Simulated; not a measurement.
# V_Mg-H2 (+1) in a 72-atom cell of MgS (F-43m), part 2 of 2

One charge state (+1) of a complex in MgS (F-43m), run in a cell of 72 host atoms with 1 Mg taken out and 2 H put in.

Plane-wave PAW DFT, PBEsol; relaxation and single points of a defect supercell at fixed charge in a uniform background.

So far. Step 2 (Geometry, PBEsol): Neighbours of the added atoms: H72: S38 1.37, H73 2.34, S45 2.82 Å; H73: S22 1.37, H72 2.34, S45 2.82 Å.

### Step 3. Single point on the relaxed structure

Level of this step: plane-wave PAW DFT, PBEsol; single point of a charged defect supercell on the structure relaxed with PBEsol.

This run also reports how far each state near the gap is spread, and the spin density at the nuclei.

Contents of qp1_M1.point/input.yaml:

```yaml
crystal:
  checkpoint: "../qp1_M1.relax.run"
  host: checkpoint
total_charge: 1
basis:
  ecutwfc: 420
  xc_grid: 2
hamiltonian:
  xc: pbesol
kpoints:
  mp_grid: { grid: [1, 1, 1], shift: [0.25, 0.25, 0.25] }
magnetization:
  spin_polarized: true
  initial_magnetization: 1
  spin_locking: { lock_magnetization: hard }
scf:
  occupations: { method: fixed }
  max_iter: 100
output:
  forces: true
  eigenvalues: true
  charged_corrections:
    epsilon: 4.14
    static_epsilon: 6.69
    defect_position: [0.333333, 0.666667, 0.5]
  eigenstates: { localisation: true }
  populations: true
  efg: {}
checkpoint:
  read: "../qp1_M1.relax.run"
  write: "../qp1_M1.point.run"
  compress: false
  write_wavefunctions: false
  write_every: 100000
```

Started as:

```console
$ dft run input.yaml --threads 4 --pin off --max-ram 6594MiB --backend cpu --events-out ev --progress --plain --runs-dir out
```

Numbers of over 12 decimals in the logs are rounded to 6 here.

Log:

```text
[...]
crystal.checkpoint: the structure is that of <dir>, a `relax` run, at its step 6: its result, under pbesol at a charge of 1 e; 73 atoms read, 0 with a starting moment; crystal.structure_sha256 for this input is
[...]
Crystal: 73 atoms, lattice volume = 1624.580 Å³
Basis set: ecut = 420 eV, 31637 PW (Γ), exchange–correlation on 162×162×216 points (8 copies of the dense FFT grid, shifted against one another)
Bands: 357, of which v1, the nominal top of the filled ones, is band 284 counted from 1 (283 counted from 0)
Symmetry: 1 space group operations
[...]
k-points: 1
[...]
Stability of the state it starts from, as read at its close in the collinear treatment: not read negative (Ritz values of 1 − χ₀K, real part plus size of imaginary part, from 1.0 to 1.1, by its mixing steps under no symmetry); [...]
Starting moments: Σ|m| = 1 μB on 73 of 73 sites; this step starts from the density that it was given
[...]
SCF iter   1: F=—  HF=-98910.325281 eV  |F-HF|=—  |Δ(HF+E_count)|=         —  Δρ=4.71e-7 (↑4.36e-7 ↓4.71e-7)  dr2=1.98e-8  dr2_m=2.48e-10  M=1.000 μB ∫|m|=1.088 μB  β_m=0.30  ethr=1.10e-11  ⟨swp⟩=4.0  Hψ=1744  notcnv=0
[...]
SCF iter   2: F=-98910.325281 eV  HF=-98910.325281 eV  |F-HF|=8.63e-9  |Δ(HF+E_count)|=   4.60e-9  Δρ=3.36e-7 (↑3.28e-7 ↓3.36e-7)  dr2=1.04e-8  dr2_m=1.12e-10  M=1.000 μB ∫|m|=1.088 μB  ethr=3.48e-12  ⟨swp⟩=2.0  Hψ=1250  notcnv=0
SCF 1 converged in 2 iterations: F = -98910.325281 eV  dr2 = 1.04e-8
[...]
SCF converged after 2 iterations
[...]
Magnetization: 1.0000 μB (284.0000 up, 283.0000 down)
Absolute magnetization: 1.0862 μB (∫|ρ↑−ρ↓|, with the PAW one-centre terms)
[...]
Per-site moments (μB) at R_I (Å): [(-1.7355536939048254e-6, 1.006772), (8.64422730476352e-5, 1.005109), (1.2370037594896124e-5, 1.005984), [... 70 left out ...]
Free energy (F): -98910.325281 eV
[...]
Internal energy: -98910.325281 eV  (E = F + TS)
E sigma→0 (E₀):  -98910.325281 eV
Fermi energy:    3.011024 (↑ 3.009424, ↓ 3.011024) eV
[...]
--- Forces (eV/Å), atoms counted from 1 ---
  atom   1  Mg     0.00010111    -0.00095315    -0.00199641
  atom   2  S      0.00026509     0.00329793    -0.00165141
  [... 19 atoms left out ...]
  atom  22  S     -0.00413652     0.00625146     0.00778710
  [... 6 atoms left out ...]
  atom  29  Mg    -0.00218002    -0.00077344    -0.00314102
  [... 8 atoms left out ...]
  atom  38  S      0.01258480    -0.00940188     0.01801700
  [... 4 atoms left out ...]
  atom  43  Mg    -0.00530177    -0.00583698    -0.00754542
  atom  44  S     -0.00476024    -0.00210441     0.00506681
  atom  45  S      0.00032708     0.00206255     0.00176187
  atom  46  Mg     0.00023496     0.00224488     0.00402566
  [... 21 atoms left out ...]
  atom  68  Mg     0.00336261    -0.00286548    -0.00241978
  [... 3 atoms left out ...]
  atom  72  H     -0.00849969     0.00911111    -0.01606762
  atom  73  H      0.00371325    -0.00214298    -0.00621486
  max |Σ_I F_I| component: 4.11e-5 eV/Å
--- PAW observables at the nuclei: V_zz in 10²¹ V/m², potentials from the cell's mean, atoms counted from 1 ---
  [... 42 lines on atoms farther from the defect left out ...]
  atom  22  S  V_zz =   +14.579177   η = 0.0200   by run symmetry: allowed
            electrostatic potential = -1629.380727 V   contact ρ = 19696.969236 e/Å³   contact ρ_s (e/Å³): all electrons -0.006521, valence -0.005208
  [... 12 lines on atoms farther from the defect left out ...]
  atom  29  Mg V_zz =    +0.351659   η = 0.8927   by run symmetry: allowed
[...]
atom  38  S  V_zz =   +14.589244   η = 0.0203   by run symmetry: allowed
[...]
atom  43  Mg V_zz =    -0.323561   η = 0.6783   by run symmetry: allowed
[...]
atom  44  S  V_zz =   +13.949926   η = 0.0527   by run symmetry: allowed
[...]
atom  45  S  V_zz =    +9.261968   η = 0.0723   by run symmetry: allowed
[...]
atom  46  Mg V_zz =    +0.406923   η = 0.6926   by run symmetry: allowed
[...]
atom  68  Mg V_zz =    +0.352250   η = 0.8627   by run symmetry: allowed
[...]
atom  72  H  V_zz =    +1.934661   η = 0.0206   by run symmetry: allowed
[...]
atom  73  H  V_zz =    +1.942344   η = 0.0202   by run symmetry: allowed
[...]
--- Charged-cell corrections in eV (Makov–Payne, q = +1.000 e, ε = 4.140 of the electrons, 6.690 with the ions) ---
[...]
E_corr1          = +0.420482  (monopole, q²α_M/2εL)
  F Makov-Payne    = n/a  (the rows are of the electrons' constant alone; dft place-levels tells what screens the charge)
[...]
--- Band table (eV) ---
[...]
--- Löwdin populations: 73 sites ---
  site symbol       q [e]    m [muB]
     0     Mg      8.5896    -0.0000
     1      S      7.2781     0.0001
  [... 19 atoms left out ...]
    21      S      6.7351     0.0034
  [... 6 atoms left out ...]
    28     Mg      8.5925    -0.0013
  [... 8 atoms left out ...]
    37      S      6.7354     0.0034
  [... 4 atoms left out ...]
    42     Mg      8.5894    -0.0020
    43      S      6.9680     0.4886
    44      S      7.0666     0.2838
    45     Mg      8.5951    -0.0008
  [... 21 atoms left out ...]
    67     Mg      8.5925    -0.0013
  [... 3 atoms left out ...]
    71      H      0.8484    -0.0011
    72      H      0.8483    -0.0011
  spilling = 0.007783 (of n_electrons = 567.000000)
```

Elapsed: 52 s, on 4 threads of Arm Neoverse V2, shared host; peak memory 4.9 GiB; 3.4 min of CPU time.

From eigenstates.tsv, first k-point; energies on the run's zero. The participation number counts the atoms that a state is spread over, of 73; bands count from 0.

```csv
spin,band,energy (eV),occupation,participation,largest share on,share
down,277,2.803,1.00,34.3,S49,0.05
down,278,2.819,1.00,32.7,S49,0.05
down,279,2.845,1.00,36.6,S45,0.08
down,280,2.898,1.00,34.3,S45,0.07
down,281,2.991,1.00,34.9,S49,0.06
down,282,3.011,1.00,34.5,S49,0.06
down,283,3.282,0.00,4.3,S44,0.41
down,284,6.672,0.00,72.0,Mg37,0.02
down,285,7.255,0.00,68.6,Mg11,0.02
down,286,7.383,0.00,64.7,Mg5,0.02
down,287,7.455,0.00,68.2,Mg39,0.02
up,278,2.809,1.00,31.6,S34,0.07
up,279,2.810,1.00,31.5,S45,0.09
up,280,2.841,1.00,31.9,S44,0.08
up,281,2.883,1.00,36.1,S45,0.05
up,282,3.002,1.00,33.4,S49,0.06
up,283,3.009,1.00,38.5,S49,0.05
up,284,6.664,0.00,71.9,Mg29,0.02
up,285,7.251,0.00,68.6,Mg11,0.02
up,286,7.377,0.00,63.8,H72,0.03
up,287,7.450,0.00,68.4,Mg39,0.02
up,288,7.455,0.00,66.2,Mg13,0.03
```

Under PBEsol at one point at (¼, ¼, ¼), the highest filled state is spin down, spread over 35 of 73 atoms, and the lowest empty one, 0.27 eV above it, is spin down, spread over 4 of 73 atoms.

Löwdin populations of the atoms near the centre, and their excess over far atoms of the same element, which can also hold differences between inequivalent host sites (the log counts sites from 0):

```csv
atom,distance from the centre (Å),electrons,excess
H73,1.34,0.848,-
H72,1.34,0.848,-
S45,2.17,7.067,-0.206
S44,2.45,6.968,-0.305
S38,2.69,6.735,-0.538
S22,2.69,6.735,-0.538
Mg46,3.88,8.595,0.005
Mg68,3.91,8.592,0.002
```

The largest moments in the atoms' spheres: S44 0.31, S45 0.18, S65 0.03, S26 0.03, S42 0.03, S47 0.02 μB.

Contact couplings A = (2/3) μ0 ge μB gN μN ρs / (2S h), for each element's most abundant magnetic isotope:

```csv
atom,isotope,distance from the centre (Å),contact spin density (e/Å³),A (MHz)
S44,33S,2.45,0.388,19.7
S45,33S,2.17,0.379,19.3
Mg27,25Mg,4.02,-0.0485,2.0
Mg66,25Mg,4.02,-0.0485,2.0
S42,33S,6.13,0.0224,1.1
Mg68,25Mg,3.91,-0.0254,1.0
Mg29,25Mg,3.91,-0.0254,1.0
S65,33S,6.16,0.0191,1.0
S26,33S,6.16,0.0191,1.0
Mg43,25Mg,3.94,-0.0218,0.9
```

### Step 4. One more run at this charge

The same structure is run with another model, to see what that does to the forces and levels; the change is named below.

Contents of qp1_M1.try0/input.yaml:

```yaml
crystal:
  lattice:
    - [0.0, 8.4772986, 8.4772986]
    - [8.4772986, 0.0, 8.4772986]
    - [11.3030648, 11.3030648, 0.0]
  atoms:
    - { symbol: Mg, position: [0.00030003, 0.00141046, -0.00024186] }
    - { symbol: S, position: [0.08404013, 0.08435931, 0.06217523] }
[... 19 atom lines left out ...]
    - { symbol: S, position: [0.05840223, 0.75990673, 0.56830831] }
[... 4 atom lines left out ...]
    - { symbol: Mg, position: [0.33398469, 0.00526968, 0.25109926] }
[... 1 atom line left out ...]
    - { symbol: Mg, position: [0.33500728, -0.00733708, 0.49873913] }
[... 8 atom lines left out ...]
    - { symbol: S, position: [0.42657922, 0.3917709, 0.56831773] }
[... 4 atom lines left out ...]
    - { symbol: Mg, position: [0.3342352, 0.66755211, 0.25299366] }
    - { symbol: S, position: [0.42157293, 0.75484209, 0.31209093] }
    - { symbol: S, position: [0.40929, 0.74269052, 0.55211258] }
    - { symbol: Mg, position: [0.33258906, 0.66607992, 0.74322593] }
[... 19 atom lines left out ...]
    - { symbol: Mg, position: [0.67209154, 0.66733007, 0.25099261] }
[... 1 atom line left out ...]
    - { symbol: Mg, position: [0.65930115, 0.66827218, 0.49868465] }
[... 3 atom lines left out ...]
    - { symbol: H, position: [0.39255571, 0.53060978, 0.53322938] }
    - { symbol: H, position: [0.19722244, 0.72542282, 0.5333343] }
  host:
    repeats: [3, 3, 4]
    atoms:
      - { symbol: Mg, position: [0.0, 0.0, 0.0] }
      - { symbol: S, position: [0.25, 0.25, 0.25] }
total_charge: 1
basis:
  ecutwfc: "350 eV"
  xc_grid: 2
hamiltonian:
  xc: pbesol
  dispersion: d4
kpoints:
  mp_grid: { grid: [1, 1, 1], shift: [0.25, 0.25, 0.25] }
magnetization:
  spin_polarized: true
  initial_magnetization: 1
  spin_locking: { lock_magnetization: hard }
scf:
  occupations: { method: fixed }
  max_iter: 100
output:
  forces: true
  eigenvalues: true
  charged_corrections:
    epsilon: 4.14
    static_epsilon: 6.69
    defect_position: [0.333333, 0.666667, 0.5]
```

Log:

```text
[...]
Warning: basis.ecutwfc = 350 eV is below the records' recommended 420 eV, and the density's cutoff is lower with it unless basis.ecutrho_ratio is high enough to keep the records' density cutoff: compare with a run at a higher cutoff
[...]
Crystal: 73 atoms, lattice volume = 1624.580 Å³
Basis set: ecut = 350 eV, 24147 PW (Γ), exchange–correlation on 150×150×200 points (8 copies of the dense FFT grid, shifted against one another)
Bands: 357, of which v1, the nominal top of the filled ones, is band 284 counted from 1 (283 counted from 0)
Symmetry: 1 space group operations
[...]
k-points: 1
[...]
Starting moments: Σ|m| = 1 μB on 73 of 73 sites
[...]
SCF iter   1: F=—  HF=-98926.220616 eV  |F-HF|=—  |Δ(HF+E_count)|=         —  Δρ=2.05e-2 (↑1.86e-2 ↓2.05e-2)  dr2=2.59e1  dr2_m=1.30e-1  M=1.000 μB ∫|m|=1.039 μB  β_m=0.30  ethr=3.10e-3  ⟨swp⟩=4.0  Hψ=2596  notcnv=0  defer=136
[...]
SCF iter  11: F=-98919.624818 eV  HF=-98919.624818 eV  |F-HF|=2.20e-9  |Δ(HF+E_count)|=   1.10e-7  Δρ=4.18e-7 (↑3.47e-7 ↓4.18e-7)  dr2=1.74e-8  dr2_m=1.60e-10  M=1.000 μB ∫|m|=1.088 μB  ethr=1.76e-11  ⟨swp⟩=19.0  Hψ=4740  notcnv=0
SCF 1 converged in 11 iterations: F = -98919.624818 eV  dr2 = 1.74e-8
[...]
SCF converged after 11 iterations
[...]
Magnetization: 1.0000 μB (284.0000 up, 283.0000 down)
Absolute magnetization: 1.0860 μB (∫|ρ↑−ρ↓|, with the PAW one-centre terms)
[...]
Per-site moments (μB) at R_I (Å): [(-1.7422346385214704e-6, 1.006772), (8.65792942502417e-5, 1.005109), (1.2365677291551346e-5, 1.005984), [... 70 left out ...]
Free energy (F): -98919.624818 eV
[...]
Internal energy: -98919.624818 eV  (E = F + TS)
E sigma→0 (E₀):  -98919.624818 eV
Fermi energy:    3.011184 (↑ 3.009606, ↓ 3.011184) eV
[...]
--- Forces (eV/Å), atoms counted from 1 ---
  atom   1  Mg     0.00011069    -0.00097597    -0.00214843
  atom   2  S      0.00059366     0.00282717    -0.00173078
  [... 19 atoms left out ...]
  atom  22  S      0.00378840    -0.00332151    -0.00319670
  [... 6 atoms left out ...]
  atom  29  Mg    -0.00184803    -0.00238262    -0.00347693
  [... 8 atoms left out ...]
  atom  38  S      0.00305336    -0.00152973     0.00700747
  [... 4 atoms left out ...]
  atom  43  Mg    -0.00432470    -0.00486192    -0.00841912
  atom  44  S     -0.00791260    -0.00527444     0.00712059
  atom  45  S      0.00485895     0.00658572     0.00626065
  atom  46  Mg     0.00019949     0.00221114     0.00232202
  [... 21 atoms left out ...]
  atom  68  Mg     0.00176680    -0.00253768    -0.00275741
  [... 3 atoms left out ...]
  atom  72  H     -0.00100244     0.00266008    -0.00771495
  atom  73  H     -0.00278995     0.00539752     0.00212791
  max |Σ_I F_I| component: 1.34e-5 eV/Å
[...]
E_corr1          = +0.420482  (monopole, q²α_M/2εL)
[...]
--- Band table (eV) ---
[...]
```

Elapsed: 65 s, on 4 threads; peak memory 4.2 GiB; 4.3 min of CPU time.

The column dr2 measures how far the density is from self-consistency, as an energy; F and HF (Harris–Foulkes) agree once it is small.

The run converged with other settings, drawn as a test and not checked for convergence; the results below rest on the first set.

What was changed: basis.ecutwfc = "350 eV" (was 420) and hamiltonian.dispersion = "d4".

From the caveats of place-levels on the PBEsol run of this state at one point at (¼, ¼, ¼), each cut to its opening words:

- charge +1 (1 μB): how wide its charge is, is not read beside other atoms or cores, and a band state would take no correction

### Step 5. Outcome

```
charge                                                                 : +1
total moment                                                           : 1.00 μB, locked in the input
energy gained in the first finished relaxation of this state as set up : 0.95 eV, from the start as set up
largest displacement from the places given at the start                : 0.42 Å
atoms nearest to the centre                                            : H 1.34, H 1.34, S 2.17, S 2.45, S 2.69, S 2.69 Å
correction by place-levels, image charge and alignment (PBEsol)        : 0.14 eV
highest filled state at the first k-point                              : spin down, spread over 35 of 73 atoms
lowest empty state at the first k-point                                : 0.27 eV above it, spin down, spread over 4 of 73 atoms
largest moment in an atom's sphere                                     : 0.31 μB on S44
largest contact hyperfine coupling                                     : 19.7 MHz (33S, S44)
```

**Reading.** At charge +1 the cell relaxes by 0.95 eV from its start (a figure that depends in part on that start) in its first finished relaxation; after the last one (PBEsol) atoms stand up to 0.42 Å from the places given at the start; at the first k-point the highest filled state is spread over 35 of 73 atoms and the lowest empty one lies 0.27 eV above it. place-levels (PBEsol) holds charge +1 at 1 μB, and puts (+1/0) at 0.15 eV above the valence top, with a gap of 3.32 eV. The energy fell by 0.948 eV from the randomly displaced start; against the sites as typed, H72 ends farthest off, by 0.42 Å. What this leaves open: one k-point off the zone centre stands for the whole zone; PBEsol makes the gap too small and tends to spread out bound carriers.

[Logs are printed without paths, hosts, clocks, repeated set-up lines and the standing remarks that a program may print on its own settings, such as how far it seeks lower states.]

[Hosts, paths, dates, database ids (printed as entryN), source tags and the programs' standing remarks are cut or masked in the printed files.]

[A defect's name tells the site on which it was built; relaxed atoms can leave that site.]

[For some hosts the program warned that the k-mesh of the response run may be too coarse for force constants and the static dielectric constant; such warnings are not shown here.]
